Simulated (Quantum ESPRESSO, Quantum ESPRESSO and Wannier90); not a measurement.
# Berry curvature and Hall response of Mn3ZnN

Aim: the intrinsic anomalous Hall and Nernst conductivities of Mn3ZnN, and how far they are converged.

Main program and level: Quantum ESPRESSO and Wannier90; PBE, plane waves, spinors with spin–orbit coupling; Wannier interpolation.

## (1) Set-up

Symmetry: Pm-3m, No. 221, cubic system. Conventional cell: a = 3.902 Å, b = 3.902 Å, c = 3.902 Å, α = 90.00°, β = 90.00°, γ = 90.00°. Nearest to Mn lie 2 N at 1.95 Å. Nearest to Zn lie 12 Mn at 2.76 Å. Nearest to N lie 6 Mn at 1.95 Å. Farther neighbours and most contacts between anions are not listed.

As a file:

```cif
data_structure
_symmetry_space_group_name_H-M 'Pm-3m'
_symmetry_Int_Tables_number 221
_cell_length_a 3.9020
_cell_length_b 3.9020
_cell_length_c 3.9020
_cell_angle_alpha 90.000
_cell_angle_beta 90.000
_cell_angle_gamma 90.000
_cell_volume 59.41
loop_
_atom_site_label
_atom_site_type_symbol
_atom_site_symmetry_multiplicity
_atom_site_Wyckoff_symbol
_atom_site_fract_x
_atom_site_fract_y
_atom_site_fract_z
_atom_site_occupancy
Mn1 Mn 3 c 0.00000 0.50000 0.50000 1
Zn1 Zn 1 a 0.00000 0.00000 0.00000 1
N1 N 1 b 0.50000 0.50000 0.50000 1
```

The cell is taken from the Crystallography Open Database. 

## (2) Self-consistent run

Anomalous and spin Hall currents need spin–orbit coupling here, so the states are spinors from the start. The run fixes the density and the energy scale for the windows of the Wannier step. With the coupling on, the direction of the moments lowers the symmetry and decides which components may be finite.

Starting order: Gamma5g triangular.

File scf.in:

```
&control
  calculation = 'scf', prefix = 'w', outdir = './tmp', pseudo_dir = './pseudo'
/
&system
  ibrav = 0, nat = 5, ntyp = 5
  ecutwfc = 72
  occupations = 'smearing', smearing = 'fd', degauss = 0.003675
  nbnd = 115
  noncolin = .true., lspinorb = .true.
  starting_magnetization(1) = 0.300, angle1(1) = 135.0000, angle2(1) = 90.0000
  starting_magnetization(2) = 0.300, angle1(2) = 45.0000, angle2(2) = 180.0000
  starting_magnetization(3) = 0.300, angle1(3) = 90.0000, angle2(3) = -45.0000
/
&electrons
  conv_thr = 1e-09, mixing_beta = 0.4, mixing_mode = 'plain', electron_maxstep = 100
/
CELL_PARAMETERS angstrom
 3.90200000 0.00000000 0.00000000
 0.00000000 3.90200000 0.00000000
 0.00000000 0.00000000 3.90200000
ATOMIC_SPECIES
 Mn1 1.0 Mn.upf
 Mn2 1.0 Mn.upf
 Mn3 1.0 Mn.upf
 Zn 1.0 Zn.upf
 N 1.0 N.upf
ATOMIC_POSITIONS crystal
 Mn1 0.00000000 0.50000000 0.50000000
 Mn2 0.50000000 0.00000000 0.50000000
 Mn3 0.50000000 0.50000000 0.00000000
 Zn 0.00000000 0.00000000 0.00000000
 N 0.50000000 0.50000000 0.50000000
K_POINTS automatic
 5 5 5 0 0 0
```

Launch:

```
> OMP_NUM_THREADS=1 mpirun -n 8 pw.x -nk 8 -in scf.in > scf.out
```

Log:

```text
[excerpt: banner, timings and solver notes left out]
Program PWSCF v.7.5 starts
     bravais-lattice index     =            0
     lattice parameter (alat)  =       7.3737  a.u.
     unit-cell volume          =     400.9206 (a.u.)^3
     number of atoms/cell      =            5
     number of atomic types    =            5
     number of electrons       =        70.00
     number of Kohn-Sham states=          115
     kinetic-energy cutoff     =      72.0000  Ry
     charge density cutoff     =     288.0000  Ry
     scf convergence threshold =      1.0E-09
     mixing beta               =       0.4000
     number of iterations used =            8  plain     mixing
     Exchange-correlation= PBE
                           (   1   4   3   4   0   0   0)
     Noncollinear calculation with spin-orbit
     celldm(1)=   7.373711  celldm(2)=   0.000000  celldm(3)=   0.000000
     celldm(4)=   0.000000  celldm(5)=   0.000000  celldm(6)=   0.000000
     crystal axes: (cart. coord. in units of alat)
               a(1) = (   1.000000   0.000000   0.000000 )
               a(2) = (   0.000000   1.000000   0.000000 )
               a(3) = (   0.000000   0.000000   1.000000 )
     reciprocal axes: (cart. coord. in units 2 pi/alat)
               b(1) = (  1.000000  0.000000  0.000000 )
[... cut ...]
     estimated scf accuracy    <       0.00000029 Ry
     total magnetization       =    -0.00    -0.00     0.00 Bohr mag/cell
     absolute magnetization    =     9.13 Bohr mag/cell
     iteration #100     ecut=    72.00 Ry     beta= 0.40
     total energy              =   -1092.24474305 Ry
     estimated scf accuracy    <       0.00000064 Ry
     total magnetization       =    -0.00     0.00    -0.00 Bohr mag/cell
     absolute magnetization    =     9.13 Bohr mag/cell
     End of self-consistent calculation
     convergence NOT achieved after 100 iterations: stopping
     XML data file, charge density
     Called by init_run:
     Called by electrons:
     Called by c_bands:
     Called by *egterg:
     Called by h_psi:
                                        0.00s GPU  (    3899 calls)
     General routines
     Parallel routines
=------------------------------------------------------------------------------=
   JOB DONE.
=------------------------------------------------------------------------------=
=------------------------------------------------------------------------------=
   JOB DONE.
=------------------------------------------------------------------------------=
```

It took 27 min on 8 MPI ranks of Arm Neoverse V2, shared host.

The run stopped without converging, so none of its numbers is a property of the system.

## (3) Outcome

```yaml
hall_conductivities: none obtained
```

The self-consistent run didn't converge, so no Wannier model was built.

[Logs and program files are shortened in this print: banners, set-up blocks, solver, clock and traceback lines can be left out without a mark of their own.]

[Logs are printed without paths, hosts, clocks, repeated set-up lines and the standing remarks that a program may print on its own settings, such as how far it seeks lower states.]

[Hosts, paths, dates, database ids (printed as entryN), source tags and the programs' standing remarks are cut or masked in the printed files.]

[Where a cell is said to come from a database of computed structures, the database is the Materials Project.]

[Lattice constants of own cells that a recipe calls measured were typed without a cited source.]
